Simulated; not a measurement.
# The vacancy V_O in ZnO (P6_3mc) at charge −1, part 2 of 2

One charge state (−1) of a vacancy in ZnO (P6_3mc), run in a cell of 72 host atoms with 1 O taken out.

Plane-wave PAW DFT, r2SCAN; relaxation and single points of a defect supercell at fixed charge in a uniform background.

So far: Starting point; Relaxation, r2SCAN.

### 3. Single point on the relaxed structure

Level of this step: plane-wave PAW DFT, r2SCAN; single point of a charged defect supercell on the structure relaxed with r2SCAN; PAW set soft_1.

Defect states can disperse in a cell of this size, so the energy is taken again at a 2×2×2 shifted mesh, on the relaxed structure. This run also reports how far each state near the gap is spread, and the spin density at the nuclei.

The sampling is now a 2×2×2 shifted mesh.

Input file qm1_M1.point/input.yaml:

```yaml
crystal:
  checkpoint: "../qm1_M1.relax.run"
  host: checkpoint
total_charge: -1
basis:
  ecutwfc: 500
  xc_grid: 2
hamiltonian:
  xc: r2scan
  pseudopotentials: { kind: paw, paw: { folder: soft_1 } }
kpoints:
  mp_grid: { grid: [2, 2, 2], shift: [0.5, 0.5, 0.5] }
magnetization:
  spin_polarized: true
  initial_magnetization: 1
  spin_locking: { lock_magnetization: hard }
scf:
  occupations: { method: fermi_dirac, width: 0.01 }
  max_iter: 60
output:
  forces: true
  eigenvalues: true
  charged_corrections:
    epsilon: [5.3, 5.3, 5.34]
    static_epsilon: [10.07, 10.07, 10.93]
    defect_position: [0.555556, 0.444444, 0.439946]
  eigenstates: { localisation: true }
  populations: true
  efg: {}
checkpoint:
  read: "../qm1_M1.relax.run"
  write: "../qm1_M1.point.run"
  compress: false
  write_wavefunctions: false
  write_every: 100000
```

Started as:

```console
dft run input.yaml --threads 4 --pin off --max-ram 15073MiB --backend cpu --events-out ev --progress --plain --runs-dir out
```

Numbers of over 12 decimals in the logs are rounded to 6 here.

Output:

```text
[...]
crystal.checkpoint: the structure is that of <dir>, a `relax` run, at its step 5: its result, under r2scan at a charge of -1 e; 71 atoms read, 0 with a starting moment; crystal.structure_sha256 for this input is
[...]
Crystal: 71 atoms, lattice volume = 812.558 Å³
Basis set: ecut = 500 eV, 20719 PW (Γ), exchange–correlation on 144×144×150 points (8 copies of the dense FFT grid, shifted against one another)
Bands: 393, of which v1, the nominal top of the filled ones, is band 322 counted from 1 (321 counted from 0)
Symmetry: 1 space group operations
[...]
k-points: 4 of 8 (time reversal used)
[...]
Stability of the state it starts from, as read at its close in the collinear treatment: not read, because the mixer in use, unlike msr1, does not test its closes by its own steps (another_mixer); its run was given moments
Starting moments: Σ|m| = 1 μB on 71 of 71 sites; this step starts from the density that it was given
[...]
SCF iter  12: F=-139637.132271 eV  HF=-139637.132271 eV  |F-HF|=1.04e-8  |Δ(HF+E_count)|=   7.63e-9  Δρ=9.06e-7 (↑9.06e-7 ↓8.85e-7)  dr2=1.84e-8  dr2_τ=8.62e-11  dr2_m=1.80e-10  M=1.000 μB ∫|m|=1.035 μB  ethr=7.94e-12  ⟨swp⟩=3.0  Hψ=8038  notcnv=0
SCF 1 converged in 12 iterations: F = -139637.132271 eV  dr2 = 1.84e-8
[...]
this state was not tested for a lower state beside it, because the mixer in use, unlike msr1, does not test its closes by its own steps (another_mixer; see scf.mixing.algorithm and scf.lower_state_search)
SCF converged after 12 iterations
Magnetization: 1.0000 μB (322.0000 up, 321.0000 down)
Absolute magnetization: 1.0484 μB (∫|ρ↑−ρ↓|, with the PAW one-centre terms)
[...]
Per-site moments (μB) at R_I (Å): [(0.00201237, 0.803893), (0.0019623, 0.802647), (0.00985654, 0.803470), [... 68 left out ...]
Free energy (F): -139637.132271 eV
[...]
Internal energy: -139637.132271 eV  (E = F + TS)
E sigma→0 (E₀):  -139637.132271 eV
Fermi energy:    9.949517 (↑ 10.440123, ↓ 8.594205) eV
[...]
--- Forces (eV/Å), atoms counted from 1 ---
  atom   1  Zn    -0.01890243    -0.00603495    -0.08235891
  atom   2  Zn    -0.00337521     0.00196602    -0.02692307
  [... 25 atoms left out ...]
  atom  28  O     -0.04352247     0.00314391     0.07405344
  [... 1 atom left out ...]
  atom  30  Zn     0.05085883    -0.03189088     0.10539566
  [... 1 atom left out ...]
  atom  32  O     -0.00515127    -0.00694187    -0.04829156
  atom  33  Zn     0.03459495     0.07176903    -0.07274169
  [... 1 atom left out ...]
  atom  35  O      0.03342153    -0.03982451     0.06173639
  [... 1 atom left out ...]
  atom  37  Zn    -0.08310979     0.00984177     0.03085193
  [... 1 atom left out ...]
  atom  39  O      0.04028645     0.00494898    -0.07749051
  [... 19 atoms left out ...]
  atom  59  O      0.00961118     0.02924600     0.03107946
  [... 1 atom left out ...]
  atom  61  Zn     0.05905186    -0.06320479    -0.01595771
  [... 1 atom left out ...]
  atom  63  O     -0.01422731     0.03051994    -0.09674414
  [... 8 atoms left out ...]
  max |Σ_I F_I| component: 3.76e-3 eV/Å
--- PAW observables at the nuclei: V_zz in 10²¹ V/m², potentials from the cell's mean, atoms counted from 1 ---
  [... 54 lines on atoms farther from the defect left out ...]
  atom  28  O  V_zz =    +1.940248   η = 0.6411   by run symmetry: allowed
            electrostatic potential = -624.539687 V   contact ρ = 2155.611224 e/Å³   contact ρ_s (e/Å³): all electrons +0.410030, valence +0.410126
  [... 2 lines on atoms farther from the defect left out ...]
  atom  30  Zn V_zz =    -0.478405   η = 0.9210   by run symmetry: allowed
[...]
atom  32  O  V_zz =    +1.611571   η = 0.5436   by run symmetry: allowed
[...]
atom  33  Zn V_zz =    +0.336930   η = 0.9779   by run symmetry: allowed
[...]
atom  35  O  V_zz =    +1.851843   η = 0.5604   by run symmetry: allowed
[...]
atom  37  Zn V_zz =    +0.438730   η = 0.3280   by run symmetry: allowed
[...]
atom  39  O  V_zz =    +1.677475   η = 0.4366   by run symmetry: allowed
[...]
atom  59  O  V_zz =    +1.880229   η = 0.5791   by run symmetry: allowed
[...]
atom  61  Zn V_zz =    +0.905378   η = 0.7761   by run symmetry: allowed
[...]
atom  63  O  V_zz =    +1.647168   η = 0.5170   by run symmetry: allowed
[...]
F Makov-Payne    = n/a  (the rows are of the electrons' constant alone; dft place-levels tells what screens the charge)
[...]
--- Band table (eV; the first three rows and the last of 8) ---
[...]
[... further k-points left out ...]
--- Löwdin populations: 71 sites ---
  site symbol       q [e]    m [muB]
     0     Zn     10.5383     0.0223
     1     Zn     10.5294     0.0176
  [... 25 atoms left out ...]
    27      O      7.3341     0.0112
  [... 1 atom left out ...]
    29     Zn     10.7761     0.0222
  [... 1 atom left out ...]
    31      O      7.3350     0.0105
    32     Zn     10.7782     0.0081
  [... 1 atom left out ...]
    34      O      7.3355     0.0114
  [... 1 atom left out ...]
    36     Zn     10.7653     0.0072
  [... 1 atom left out ...]
    38      O      7.3349     0.0101
  [... 19 atoms left out ...]
    58      O      7.3343     0.0113
  [... 1 atom left out ...]
    60     Zn     10.7688     0.0236
  [... 1 atom left out ...]
    62      O      7.3353     0.0105
  [... 8 atoms left out ...]
  spilling = 0.009875 (of n_electrons = 643.000000)
```

It took 9 min on 4 threads of Arm Neoverse V2, shared host; peak memory 7.9 GiB.

Under r2SCAN at a 2×2×2 shifted mesh the largest force component on this structure is 0.11 eV/Å, so it isn't at rest in these settings.

States next to the filling edge at the first k-point, on the run's own zero (eigenstates.tsv). The participation number counts the atoms that a state is spread over, of 71; bands count from 0.

| spin | band | energy (eV) | occupation | participation | largest share on | share |
| --- | --- | --- | --- | --- | --- | --- |
| down | 315 | 7.021 | 1.00 | 53.9 | O46 | 0.03 |
| down | 316 | 7.044 | 1.00 | 55.7 | O16 | 0.03 |
| down | 317 | 7.074 | 1.00 | 51.5 | O62 | 0.04 |
| down | 318 | 7.175 | 1.00 | 57.5 | O54 | 0.03 |
| down | 319 | 7.269 | 1.00 | 55.2 | O23 | 0.03 |
| down | 320 | 7.404 | 1.00 | 23.8 | Zn33 | 0.09 |
| down | 321 | 10.164 | 0.00 | 62.7 | Zn61 | 0.04 |
| down | 322 | 10.818 | 0.00 | 44.9 | Zn37 | 0.07 |
| down | 323 | 10.893 | 0.00 | 44.4 | Zn30 | 0.06 |
| down | 324 | 11.507 | 0.00 | 46.2 | Zn61 | 0.06 |
| down | 325 | 11.665 | 0.00 | 45.6 | Zn33 | 0.06 |
| up | 316 | 7.027 | 1.00 | 55.4 | O16 | 0.03 |
| up | 317 | 7.056 | 1.00 | 51.6 | O62 | 0.04 |
| up | 318 | 7.159 | 1.00 | 57.6 | O54 | 0.03 |
| up | 319 | 7.251 | 1.00 | 55.4 | O23 | 0.03 |
| up | 320 | 7.367 | 1.00 | 25.1 | Zn33 | 0.08 |
| up | 321 | 10.110 | 1.00 | 61.9 | Zn61 | 0.04 |
| up | 322 | 10.780 | 0.00 | 45.3 | Zn37 | 0.06 |
| up | 323 | 10.849 | 0.00 | 44.4 | Zn30 | 0.06 |
| up | 324 | 11.456 | 0.00 | 44.7 | Zn61 | 0.06 |
| up | 325 | 11.622 | 0.00 | 47.1 | Zn33 | 0.06 |
| up | 326 | 11.730 | 0.00 | 46.9 | Zn37 | 0.06 |

Löwdin populations of the atoms near the centre, and their excess over far atoms of the same element, which can also hold differences between inequivalent host sites (the log counts sites from 0):

| atom | distance from the centre (Å) | electrons | excess |
| --- | --- | --- | --- |
| Zn33 | 1.63 | 10.778 | 0.250 |
| Zn30 | 1.67 | 10.776 | 0.248 |
| Zn37 | 1.67 | 10.765 | 0.237 |
| Zn61 | 1.68 | 10.769 | 0.241 |
| O59 | 3.05 | 7.334 | 0.003 |
| O32 | 3.06 | 7.335 | 0.004 |
| O35 | 3.07 | 7.336 | 0.005 |
| O28 | 3.08 | 7.334 | 0.003 |

The atoms' spheres hold 0.40 of the 1 μB, none over 0.02 μB.

Isotropic hyperfine couplings from the contact spin densities (Fermi contact term with core polarisation, no dipolar part), the largest:

| atom | isotope | distance from the centre (Å) | contact spin density (e/Å³) | A (MHz) |
| --- | --- | --- | --- | --- |
| O66 | 17O | 3.14 | 0.628 | -56.4 |
| O3 | 17O | 3.14 | 0.627 | -56.3 |
| O20 | 17O | 5.50 | 0.622 | -55.9 |
| Zn61 | 67Zn | 1.68 | 1.26 | 52.2 |
| O50 | 17O | 5.51 | 0.562 | -50.5 |
| Zn30 | 67Zn | 1.67 | 1.19 | 49.5 |
| O4 | 17O | 4.49 | 0.521 | -46.8 |
| O67 | 17O | 4.48 | 0.512 | -46.0 |
| Zn22 | 67Zn | 4.90 | 1.10 | 45.7 |
| O7 | 17O | 6.01 | 0.508 | -45.6 |

From the caveats of place-levels on the r2SCAN run of this state at a 2×2×2 shifted mesh, each cut to its opening words:

- charge −1 (1 μB): it parts from the run at its places by a charge that spreads by about 3.4 Å along one vector (1.4 Å or more is wide), by its potential at epsilon [5.3, 5.3, [...]
- charge −1 (1 μB): a band-filling correction moves a carrier to the host's band edge, which changes its energy by -1.206 eV
- charge −1 (1 μB): its alignment with the host at atomic sites is doubtful: the mean over the far sites moves by -0.0634 eV from their farther parts to their nearer, more than [...]
- charge −1 (1 μB): its displacements don't fall off away from the defect: farther atoms stand 0.022 Å off the host's places
- charge −1 (1 μB): its moments are held at its close (magnetization.spin_locking), by a field of 0.170 eV a Bohr magneton, and its energy and levels are of the state that this [...]
- charge −1 (1 μB): flagged: stability check not made

### 4. Results

| Quantity | Value |
| --- | --- |
| charge | −1 |
| total moment | 1.00 μB, locked in the input |
| energy gained in the first finished relaxation of this state as set up | 2.00 eV, from the randomly displaced start |
| largest displacement from the ideal sites | 0.32 Å |
| atoms nearest to the centre | Zn 1.63, Zn 1.67, Zn 1.67, Zn 1.68, O 3.05, O 3.06, O 3.07, O 3.08, O 3.08, O 3.08 Å |
| states at the filling edge | highest filled above lowest empty |

**Reading.** At charge −1 the cell relaxes by 2.00 eV from its start (a figure that depends in part on that start) in its first finished relaxation; after the last one (r2SCAN) atoms stand up to 0.32 Å from the ideal sites. place-levels (r2SCAN) holds charge −1 at 1 μB, and puts (0/−1) at 1.34 eV (with band filling) above the valence top, with a gap of 1.30 eV. The energy fell by 2.004 eV from the randomly displaced start; against the sites as typed, Zn33 ends farthest off, by 0.32 Å, once the mean shift is taken out. Against a neutral run at the same places, place-levels reads the difference in charge as wide (3.43 Å where it is widest against the cell, wide from 1.43 Å); the carrier so read can be that of either run. Under r2SCAN at a 2×2×2 shifted mesh, the highest filled level lies above the lowest empty one, over k-points or spin channels, under a smearing of 0.01 eV. Under r2SCAN at a 2×2×2 shifted mesh, the place-levels run that reads this state adds a band-filling term of -1.21 eV, which it does where it finds carriers beyond a band edge of the host. Under r2SCAN the spin or a carrier reads as spread out; as far as it is, those hyperfine couplings shrink as the cell grows and aren't those of a centre alone. Keep in mind: r2SCAN makes the gap too small and tends to spread out bound carriers; force components of up to 0.11 eV/Å remain in a run at the final settings.

[Logs are printed without paths, hosts, clocks, repeated set-up lines and the standing remarks that a program may print on its own settings, such as how far it seeks lower states.]

[Hosts, paths, dates, database ids (printed as entryN), source tags and the programs' standing remarks are cut or masked in the printed files.]

[A defect's name tells the site on which it was built; relaxed atoms can leave that site.]

[For some hosts the program warned that the k-mesh of the response run may be too coarse for force constants and the static dielectric constant; such warnings are not shown here.]
